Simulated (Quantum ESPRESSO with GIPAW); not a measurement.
# Octahedral tilting in SrZrO3 seen by 17O

Starting from the cubic perovskite, neighbouring octahedra are turned by θ about [001] in opposite senses, in all three directions (tilt system a⁰a⁰c⁻). The cell and the cations are held, so the in-plane bonds lengthen as 1/cos θ. GIPAW with PBEsol and plane-wave PAW files from pslibrary 1.0.0 recipes (Zr spn, Sr spn, O n), cutoffs 55 and 330 Ry, a 5×5×5 mesh in every shielding run (Quantum ESPRESSO with GIPAW, a patched development version), without spin-orbit coupling. The atoms are held where the series puts them. The cells were built for this series from an entry of the Crystallography Open Database, taken as a prototype, and need not be stable phases. The shielding is averaged over all O atoms of the cell.

One member of the series, SrZrO3 (I4/mcm) at 6 °, as used in the shielding run:

```xyz
10
Lattice="0.0000 4.1200 4.1200 4.1200 0.0000 4.1200 4.1200 4.1200 0.0000" Properties=species:S:1:pos:R:3 pbc="T T T"
Zr    0.0000    0.0000    0.0000
Zr    4.1200    4.1200    4.1200
Sr    2.0600    2.0600    2.0600
Sr    6.1800    6.1800    6.1800
O     2.0600    4.3365    4.1200
O     3.9035    2.0600    4.1200
O     4.1200    4.1200    2.0600
O     6.1800    3.9035    4.1200
O     4.3365    6.1800    4.1200
O     4.1200    4.1200    6.1800
```

```
angle θ (°)  θ² (deg²)  shortest bond, mean over sites, at O (Å)  mean σ_iso of O (ppm)
          0       0.00                                    2.0600                -133.63
        1.5       2.25                                    2.0605                      ?
          3       9.00                                    2.0619                -133.86
        4.5      20.25                                    2.0642                -134.21
          6      36.00                                    2.0676                -134.78
        7.5      56.25                                    2.0719                -135.67
          9      81.00                                    2.0771                -136.98
       10.5     110.25                                    2.0834                -138.84
         12     144.00                                    2.0907                -141.37
```

**Task.** Fit mean σ_iso of O against x, the square of the angle in deg²; judge whether a straight line is enough, and predict the withheld row (x = 2.25 deg²).

1. The 8 known rows give Σx = 456.75, Σy = -1089.34, Σx² = 44403.1875 and Σxy = -63165.7800.

2. Slope b = (nΣxy − ΣxΣy)/(nΣx² − (Σx)²) = -0.053001 and intercept a = (Σy − bΣx)/n = -133.141 ppm.

3. Residuals y − a − bx, in the order of the table: -0.49, -0.24, +0.00, +0.27, +0.45, +0.45, +0.14, -0.60 ppm; r.m.s. 0.38 ppm, R² = 0.978. They bend, and a quadratic term takes most of them away: y = -133.61805 − 0.02545355 x − 1.97502e-4 x², r.m.s. 0.0088 ppm.

4. At x = 2.25 deg², inside the fitted range, the line gives -133.26 ppm and the parabola -133.68 ppm.

5. The run gives -133.69 ppm. The line misses by +0.43 ppm, the parabola by +0.01 ppm; that is within twice the r.m.s. of the parabola. Verdict: a line is not enough; the parabola both fits and predicts better.

Between neighbouring rows of the full table the slope is -0.27 ppm for 10 deg² of θ² at the low end and -0.75 at the high end. Turning by −θ gives the same structure shifted by one cell, so a mean over an element is even in θ: hence the fit against θ². The macroscopic shape term is left out. It is common to all sites of a cell; for a sphere, judged roughly from the xx and yy parts of the valence susceptibility, it lies between 5.4 and 6.0 ppm in these runs.

Wall times in the study that this comes from, which may hold more runs than are used here (PBEsol, SrZrO3, 10 atoms, cutoff 55 Ry), on shared hosts:

| program | run | k-mesh | hardware | runs | wall time |
| --- | --- | --- | --- | --- | --- |
| Quantum ESPRESSO's pw.x | SCF | 4×4×4 | 4 MPI ranks of AMD EPYC (Zen 3) | 2 | 3.5 to 4 min each |
| Quantum ESPRESSO's pw.x | SCF | 5×5×5 | 4 MPI ranks of AMD EPYC (Zen 3) | 2 | 6.1 to 7.6 min each |
| Quantum ESPRESSO's gipaw.x | NMR shieldings | 5×5×5 | 4 MPI ranks of AMD EPYC (Zen 3) | 2 | 40 min each |
| Quantum ESPRESSO's pw.x | SCF | 4×4×4 | 4 MPI ranks of Arm Neoverse V1 | 5 | 1.8 to 3.4 min each |
| Quantum ESPRESSO's pw.x | SCF | 5×5×5 | 4 MPI ranks of Arm Neoverse V1 | 5 | 2.5 to 4.6 min each |
| Quantum ESPRESSO's gipaw.x | NMR shieldings | 5×5×5 | 4 MPI ranks of Arm Neoverse V1 | 5 | 14 to 26 min each |
| Quantum ESPRESSO's pw.x | SCF | 4×4×4 | 4 MPI ranks of AMD EPYC 7B13 (Zen 3) | 1 | 1.8 min |
| Quantum ESPRESSO's pw.x | SCF | 5×5×5 | 4 MPI ranks of AMD EPYC 7B13 (Zen 3) | 1 | 3.4 min |
| Quantum ESPRESSO's gipaw.x | NMR shieldings | 5×5×5 | 4 MPI ranks of AMD EPYC 7B13 (Zen 3) | 1 | 15 min |
| Quantum ESPRESSO's pw.x | SCF | 4×4×4 | 4 MPI ranks of Arm Neoverse V2 | 1 | 1.8 min |
| Quantum ESPRESSO's pw.x | SCF | 5×5×5 | 4 MPI ranks of Arm Neoverse V2 | 1 | 4.5 min |
| Quantum ESPRESSO's gipaw.x | NMR shieldings | 5×5×5 | 4 MPI ranks of Arm Neoverse V2 | 1 | 20 min |

Each time is that of one step. Some steps read the files of earlier runs, which need not all be listed here.

[Logs are printed without paths, hosts, clocks, repeated set-up lines and the standing remarks that a program may print on its own settings, such as how far it seeks lower states.]

[Hosts, paths, dates, database ids (printed as entryN), source tags and the programs' standing remarks are cut or masked in the printed files.]

[This study's Quantum ESPRESSO runs used a patched development version (8.0dev).]
